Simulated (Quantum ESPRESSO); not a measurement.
## CdS (Hawleyite): functionals and potentials for phonons

Wanted: the same phonon run on CdS (Hawleyite) at several levels.

Method: DFT LDA, scalar-relativistic, plane waves, GBRV ultrasoft pseudopotentials, in Quantum ESPRESSO 7.5.

**1. The structure**

The structure is cubic, space group F-43m (No. 216). Conventional cell: a = 5.833 Å, b = 5.833 Å, c = 5.833 Å, α = 90.00°, β = 90.00°, γ = 90.00°. Nearest to Cd lie 4 S at 2.53 Å. Nearest to S lie 4 Cd at 2.53 Å. Farther neighbours and most contacts between anions are not listed.

**2. A probe with smearing**

A cheap run with smearing and empty bands tells whether the crystal has a gap, which decides between fixed occupations and smearing later on.

probe.in reads:

```
&CONTROL
  calculation = 'scf'
  prefix      = 'x'
  outdir      = './tmp'
  pseudo_dir  = './pseudo'
  tprnfor     = .true.
  tstress     = .true.
  verbosity   = 'high'
/
&SYSTEM
  ibrav       = 0
  nat         = 2
  ntyp        = 2
  ecutwfc     = 40.0
  ecutrho     = 240.0
  occupations = 'smearing'
  smearing    = 'gaussian'
  degauss     = 0.01
/
&ELECTRONS
  conv_thr         = 1.0d-07
  mixing_beta      = 0.7
  electron_maxstep = 100
/
ATOMIC_SPECIES
 Cd    112.4140  Cd.upf
 S      32.0600  S.upf
CELL_PARAMETERS angstrom
    -2.916500000    0.000000000    2.916500000
     0.000000000    2.916500000    2.916500000
    -2.916500000    2.916500000    0.000000000
ATOMIC_POSITIONS crystal
 Cd     0.000000000   0.000000000   0.000000000
 S      0.250000000   0.250000000   0.250000000
K_POINTS automatic
 6 6 6 0 0 0
```

On the command line:

```console
OMP_NUM_THREADS=1 mpirun -n 4 pw.x -nk 4 -in probe.in > probe.out
```

What it wrote:

```text
[banners, grids, parts of the stress and lines that vanish by symmetry left out]
Program PWSCF v.7.5
     Message from routine setup:
     using ibrav=0 with symmetry is DISCOURAGED, use correct ibrav instead
[...]
kinetic-energy cutoff     =      40.0000  Ry
     charge density cutoff     =     240.0000  Ry
     scf convergence threshold =      1.0E-07
[...]
Exchange-correlation=  SLA  PZ   NOGX NOGC
                           (   1   1   0   0   0   0   0)
[...]
24 Sym. Ops. (no inversion) found
[...]
(     0          1          0      )
                  (     0          0          1      )
[...]
(  0.0000000  1.0000000  0.0000000 )
                  ( -0.0000000 -0.0000000  1.0000000 )
[...]
(     1          0         -1      )
                  (     0          0         -1      )
[...]
(  0.0000000  1.0000000  0.0000000 )
[...]
(    -1          0          1      )
                  (    -1          0          0      )
[...]
( -0.0000000 -0.0000000  1.0000000 )
                  (  0.0000000 -1.0000000 -0.0000000 )
[...]
number of k points=    16  Gaussian smearing, width (Ry)=  0.0100
[...]
End of self-consistent calculation
[...]
the Fermi energy is     5.7776 ev
!    total energy              =    -138.69665727 Ry
[...]
convergence has been achieved in   7 iterations
[...]
atom    1 type  1   force =     0.00000000   -0.00000000    0.00000000
     atom    2 type  2   force =    -0.00000000    0.00000000   -0.00000000
[...]
Total force =     0.000000     Total SCF correction =     0.000000
[...]
total   stress  (Ry/bohr**3)                   (kbar)     P=      -23.72
[...]
XML data file, charge density, pseudopotentials, collected wavefunctions

   JOB DONE.
```

Run time: 2.6 s. Hardware: 4 MPI ranks of Arm Neoverse V1, shared host.

Read from the output:

```yaml
volume_per_atom: 24.81 Å³
pressure: -2.372 GPa
gap_on_the_k_mesh: 0.8287 eV
```

A gap of 0.83 eV opens on this mesh, so the crystal is taken as an insulator; the start stands at -2.4 GPa.

**3. Relaxation**

The relaxation runs at a cutoff a fifth above that of the response, since stress converges more slowly with the basis than frequencies do. Forces and stress are brought to rest with tight thresholds.

relax.in reads:

```
&CONTROL
  calculation   = 'vc-relax'
  prefix        = 'x'
  outdir        = './tmp'
  pseudo_dir    = './pseudo'
  tprnfor       = .true.
  tstress       = .true.
  forc_conv_thr = 2.0d-05
  etot_conv_thr = 1.0d-07
  nstep         = 40
/
&SYSTEM
  ibrav       = 0
  nat         = 2
  ntyp        = 2
  ecutwfc     = 48
  ecutrho     = 288.0
  occupations = 'fixed'
  nbnd        = 11
/
&ELECTRONS
  conv_thr         = 1.0d-11
  mixing_beta      = 0.7
  electron_maxstep = 100
/
&IONS
/
&CELL
  press_conv_thr = 0.2
/
ATOMIC_SPECIES
 Cd    112.4140  Cd.upf
 S      32.0600  S.upf
CELL_PARAMETERS angstrom
    -2.916500000    0.000000000    2.916500000
     0.000000000    2.916500000    2.916500000
    -2.916500000    2.916500000    0.000000000
ATOMIC_POSITIONS crystal
 Cd     0.000000000   0.000000000   0.000000000
 S      0.250000000   0.250000000   0.250000000
K_POINTS automatic
 8 8 8 0 0 0
```

On the command line:

```console
OMP_NUM_THREADS=1 mpirun -n 4 pw.x -nk 4 -in relax.in > relax.out
```

What it wrote:

```text
[banners, grids, parts of the stress and lines that vanish by symmetry left out]
[banner, memory and clock lines left out]
Program PWSCF v.7.5

[...]
kinetic-energy cutoff     =      48.0000  Ry
     charge density cutoff     =     288.0000  Ry
     scf convergence threshold =      1.0E-11
[...]
energy convergence thresh.=      1.0E-07
     force convergence thresh. =      2.0E-05
     press convergence thresh. =      2.0E-01
     Exchange-correlation=  SLA  PZ   NOGX NOGC
                           (   1   1   0   0   0   0   0)
[...]
24 Sym. Ops. (no inversion) found
[...]
number of k points=    29
[...]
End of self-consistent calculation
[...]
highest occupied, lowest unoccupied level (ev):     5.3484    6.1792
!    total energy              =    -138.69735052 Ry
[...]
convergence has been achieved in  11 iterations
[...]
atom    1 type  1   force =    -0.00000000    0.00000000   -0.00000000
     atom    2 type  2   force =     0.00000000   -0.00000000    0.00000000
     Total force =     0.000000     Total SCF correction =     0.000000
[...]
total   stress  (Ry/bohr**3)                   (kbar)     P=      -23.23
[...]
number of bfgs steps    =   0
[...]
CELL_PARAMETERS (angstrom)
[...]
ATOMIC_POSITIONS (crystal)
Cd              -0.0000000000       -0.0000000000        0.0000000000
S                0.2500000000        0.2500000000        0.2500000000
[...]
New effective cutoffs (rho, wfc):  289.51   48.37
[...]
End of self-consistent calculation
[...]
highest occupied, lowest unoccupied level (ev):     5.5034    6.3587
!    total energy              =    -138.69788513 Ry
[...]
convergence has been achieved in   7 iterations
[...]
atom    1 type  1   force =     0.00000000   -0.00000000   -0.00000000
     atom    2 type  2   force =    -0.00000000    0.00000000   -0.00000000
     Total force =     0.000000     Total SCF correction =     0.000000
[...]
total   stress  (Ry/bohr**3)                   (kbar)     P=      -16.52
[...]
number of bfgs steps    =   1
[...]
CELL_PARAMETERS (angstrom)
[...]
ATOMIC_POSITIONS (crystal)
Cd              -0.0000000000       -0.0000000000       -0.0000000000
S                0.2500000000        0.2500000000        0.2500000000
[...]
New effective cutoffs (rho, wfc):  292.98   48.95
[...]
End of self-consistent calculation
[...]
highest occupied, lowest unoccupied level (ev):     5.7416    6.6332
!    total energy              =    -138.69832413 Ry
[...]
convergence has been achieved in  10 iterations
[...]
atom    1 type  1   force =     0.00000000   -0.00000000    0.00000000
     atom    2 type  2   force =     0.00000000   -0.00000000   -0.00000000
     Total force =     0.000000     Total SCF correction =     0.000000
[...]
total   stress  (Ry/bohr**3)                   (kbar)     P=       -5.65
[...]
number of bfgs steps    =   2
[...]
CELL_PARAMETERS (angstrom)
[...]
ATOMIC_POSITIONS (crystal)
[...]
New effective cutoffs (rho, wfc):  294.78   49.25
[...]
End of self-consistent calculation
[...]
highest occupied, lowest unoccupied level (ev):     5.8659    6.7758
!    total energy              =    -138.69837874 Ry
[...]
convergence has been achieved in  10 iterations
[...]
atom    1 type  1   force =     0.00000000    0.00000000   -0.00000000
     atom    2 type  2   force =    -0.00000000   -0.00000000    0.00000000
     Total force =     0.000000     Total SCF correction =     0.000000
[...]
total   stress  (Ry/bohr**3)                   (kbar)     P=        0.29
[...]
number of bfgs steps    =   3
[...]
CELL_PARAMETERS (angstrom)
[...]
ATOMIC_POSITIONS (crystal)
[...]
New effective cutoffs (rho, wfc):  294.69   49.23
[...]
End of self-consistent calculation
[...]
highest occupied, lowest unoccupied level (ev):     5.8599    6.7689
!    total energy              =    -138.69837888 Ry
[...]
convergence has been achieved in   6 iterations
[...]
atom    1 type  1   force =     0.00000000    0.00000000    0.00000000
     atom    2 type  2   force =     0.00000000    0.00000000    0.00000000
     Total force =     0.000000     Total SCF correction =     0.000000
[...]
total   stress  (Ry/bohr**3)                   (kbar)     P=       -0.01
[...]
number of bfgs steps    =   4
[...]
small trust_radius: resetting bfgs history
[...]
CELL_PARAMETERS (angstrom)
[...]
ATOMIC_POSITIONS (crystal)
[...]
New effective cutoffs (rho, wfc):  294.70   49.23
[...]
End of self-consistent calculation
[...]
highest occupied, lowest unoccupied level (ev):     5.8599    6.7690
!    total energy              =    -138.69837888 Ry
[...]
convergence has been achieved in   2 iterations
[...]
atom    1 type  1   force =     0.00000000    0.00000000   -0.00000000
     atom    2 type  2   force =     0.00000000    0.00000000    0.00000000
     Total force =     0.000000     Total SCF correction =     0.000000
[...]
total   stress  (Ry/bohr**3)                   (kbar)     P=       -0.00
[...]
bfgs converged in   6 scf cycles and   5 bfgs steps
[...]
End of BFGS Geometry Optimization
     Final enthalpy           =    -138.6983788794 Ry
     File ./tmp/x.bfgs deleted, as requested
[...]
CELL_PARAMETERS (angstrom)
[...]
ATOMIC_POSITIONS (crystal)
Cd              -0.0000000000       -0.0000000000       -0.0000000000
S                0.2500000000        0.2500000000        0.2500000000
[...]
Final scf calculation at the relaxed structure.
[...]
kinetic-energy cutoff     =      48.0000  Ry
     charge density cutoff     =     288.0000  Ry
     scf convergence threshold =      1.0E-13
[...]
press convergence thresh. =      2.0E-01
     Exchange-correlation=  SLA  PZ   NOGX NOGC
                           (   1   1   0   0   0   0   0)
[...]
24 Sym. Ops. (no inversion) found
[...]
number of k points=    29
[...]
c_bands:  1 eigenvalues not converged
     c_bands:  1 eigenvalues not converged
     c_bands:  1 eigenvalues not converged
[...]
c_bands:  3 eigenvalues not converged
[...]
End of self-consistent calculation
[...]
highest occupied, lowest unoccupied level (ev):     5.8600    6.7689
!    total energy              =    -138.69815092 Ry
[...]
convergence has been achieved in  15 iterations
[...]
atom    1 type  1   force =     0.00000000    0.00000000    0.00000000
     atom    2 type  2   force =    -0.00000000   -0.00000000    0.00000000
     Total force =     0.000000     Total SCF correction =     0.000000
[...]
total   stress  (Ry/bohr**3)                   (kbar)     P=        1.16
[...]
XML data file, charge density, pseudopotentials, collected wavefunctions
```

Run time: 35 s. Hardware: 4 MPI ranks; 2.3 min of CPU time.

The steps of the relaxation:

```
step  energy less that of the first step (eV)  largest force (eV/Å)  pressure (GPa)  volume (Å³)
   1                                   0.0000                0.0000           -2.32        49.62
   2                                  -0.0073                0.0000           -1.65        49.03
   3                                  -0.0132                0.0000           -0.57        48.16
   4                                  -0.0140                0.0000            0.03        47.72
   5                                  -0.0140                0.0000            0.00        47.74
   6                                  -0.0140                0.0000            0.00        47.74
   7                                  -0.0109                0.0000            0.12        47.74
```

```
conventional cell, symmetrised  before  after  change
                         a (Å)   5.833  5.759  -1.3 %
                         b (Å)   5.833  5.759  -1.3 %
                         c (Å)   5.833  5.759  -1.3 %
              volume (Å³/atom)   24.81  23.87  -3.8 %
```

Final coordinates:

```
CELL_PARAMETERS angstrom
-2.87933 0.00000 2.87933
0.00000 2.87933 2.87933
-2.87933 2.87933 0.00000
ATOMIC_POSITIONS crystal
Cd 0.00000 0.00000 0.00000
S 0.25000 0.25000 0.25000
```

The last row of the table of steps is pw.x's closing run on a basis chosen anew for the final cell, so its energy can jump.

Read from the output:

| Item | Value |
| --- | --- |
| volume per atom | 23.87 Å³ |
| pressure | 0.1160 GPa |
| gap on the k-mesh | 0.9089 eV |

The volume changes by -3.8 % from the cell with which this run began.

**4. Relaxing the cell and atoms**

A variable-cell run keeps the plane waves of its start, so its end shows a stress on a fresh basis; a second run from that cell removes it.

Changes to relax.in since step 3:

```diff
@@ -34,5 +34,5 @@
 CELL_PARAMETERS angstrom
-    -2.916500000    0.000000000    2.916500000
-     0.000000000    2.916500000    2.916500000
-    -2.916500000    2.916500000    0.000000000
+    -2.879325150    0.000000000    2.879325150
+     0.000000000    2.879325150    2.879325150
+    -2.879325150    2.879325150    0.000000000
 ATOMIC_POSITIONS crystal
```

What it wrote:

```text
[banners, grids, parts of the stress and lines that vanish by symmetry left out]
[banner, memory and clock lines left out]
Program PWSCF v.7.5

[...]
kinetic-energy cutoff     =      48.0000  Ry
     charge density cutoff     =     288.0000  Ry
     scf convergence threshold =      1.0E-11
[...]
energy convergence thresh.=      1.0E-07
     force convergence thresh. =      2.0E-05
     press convergence thresh. =      2.0E-01
     Exchange-correlation=  SLA  PZ   NOGX NOGC
                           (   1   1   0   0   0   0   0)
[...]
24 Sym. Ops. (no inversion) found
[...]
number of k points=    29
[...]
c_bands:  1 eigenvalues not converged
[...]
End of self-consistent calculation
[...]
highest occupied, lowest unoccupied level (ev):     5.8600    6.7689
!    total energy              =    -138.69815092 Ry
[...]
press convergence thresh. =      2.0E-01
     Exchange-correlation=  SLA  PZ   NOGX NOGC
                           (   1   1   0   0   0   0   0)
[...]
24 Sym. Ops. (no inversion) found
[...]
number of k points=    29
[...]
c_bands:  1 eigenvalues not converged
     c_bands:  1 eigenvalues not converged
[...]
c_bands:  2 eigenvalues not converged
[...]
End of self-consistent calculation
[...]
highest occupied, lowest unoccupied level (ev):     5.8363    6.7419
!    total energy              =    -138.69816048 Ry
[...]
convergence has been achieved in  16 iterations
[...]
atom    1 type  1   force =     0.00000000    0.00000000   -0.00000000
     atom    2 type  2   force =    -0.00000000   -0.00000000    0.00000000
     Total force =     0.000000     Total SCF correction =     0.000000
[...]
total   stress  (Ry/bohr**3)                   (kbar)     P=       -0.03
[...]
XML data file, charge density, pseudopotentials, collected wavefunctions
```

Run time: 28 s. Hardware: 4 MPI ranks.

Little changed from the start: no atom moved by 0.005 Å and no cell edge by 0.1 %.

This step gave:

* volume per atom: 23.91 Å³
* pressure: -0.003000 GPa
* gap on the k-mesh: 0.9056 eV

**5. Ground state**

Perturbation theory inherits every error of the wavefunctions, so the threshold is set near the limit of the arithmetic. With a gap, occupations are fixed, which also allows the response to an electric field.

scf.in reads:

```
&CONTROL
  calculation = 'scf'
  prefix      = 'x'
  outdir      = './tmp'
  pseudo_dir  = './pseudo'
  tprnfor     = .true.
  tstress     = .true.
/
&SYSTEM
  ibrav       = 0
  nat         = 2
  ntyp        = 2
  ecutwfc     = 40.0
  ecutrho     = 240.0
  occupations = 'fixed'
  nbnd        = 11
/
&ELECTRONS
  conv_thr         = 1.0d-12
  mixing_beta      = 0.7
  electron_maxstep = 100
/
ATOMIC_SPECIES
 Cd    112.4140  Cd.upf
 S      32.0600  S.upf
CELL_PARAMETERS angstrom
    -2.880990076    0.000000000    2.880990076
     0.000000000    2.880990076    2.880990076
    -2.880990076    2.880990076    0.000000000
ATOMIC_POSITIONS crystal
 Cd     0.000000000   0.000000000   0.000000000
 S      0.250000000   0.250000000   0.250000000
K_POINTS automatic
 8 8 8 0 0 0
```

On the command line:

```console
OMP_NUM_THREADS=1 mpirun -n 4 pw.x -nk 4 -in scf.in > scf.out
```

What it wrote:

```text
[banners, grids, parts of the stress and lines that vanish by symmetry left out]
[banner, memory and clock lines left out]
Program PWSCF v.7.5

[...]
kinetic-energy cutoff     =      40.0000  Ry
     charge density cutoff     =     240.0000  Ry
     scf convergence threshold =      1.0E-12
[...]
Exchange-correlation=  SLA  PZ   NOGX NOGC
                           (   1   1   0   0   0   0   0)
[...]
24 Sym. Ops. (no inversion) found
[...]
number of k points=    29
[...]
c_bands:  1 eigenvalues not converged
[...]
End of self-consistent calculation
[...]
highest occupied, lowest unoccupied level (ev):     5.8365    6.7419
!    total energy              =    -138.69767418 Ry
[...]
convergence has been achieved in  13 iterations
[...]
atom    1 type  1   force =     0.00000000    0.00000000    0.00000000
     atom    2 type  2   force =     0.00000000    0.00000000   -0.00000000
     Total force =     0.000000     Total SCF correction =     0.000000
[...]
total   stress  (Ry/bohr**3)                   (kbar)     P=       -0.21
[...]
XML data file, charge density, pseudopotentials, collected wavefunctions
```

It took 4.8 s on 4 MPI ranks.

This step gave:

```
pressure          : -0.021 GPa
gap on the k-mesh : 0.9054 eV
```

The cell stands at -0.021 GPa, close enough for phonons.

(Part 1 of 4 ends here.)

[Host names and launcher messages were left out of these logs when they were recorded.]

[Logs are printed without paths, hosts, clocks, repeated set-up lines and the standing remarks that a program may print on its own settings, such as how far it seeks lower states.]

[Hosts, paths, dates, database ids (printed as entryN), source tags and the programs' standing remarks are cut or masked in the printed files.]
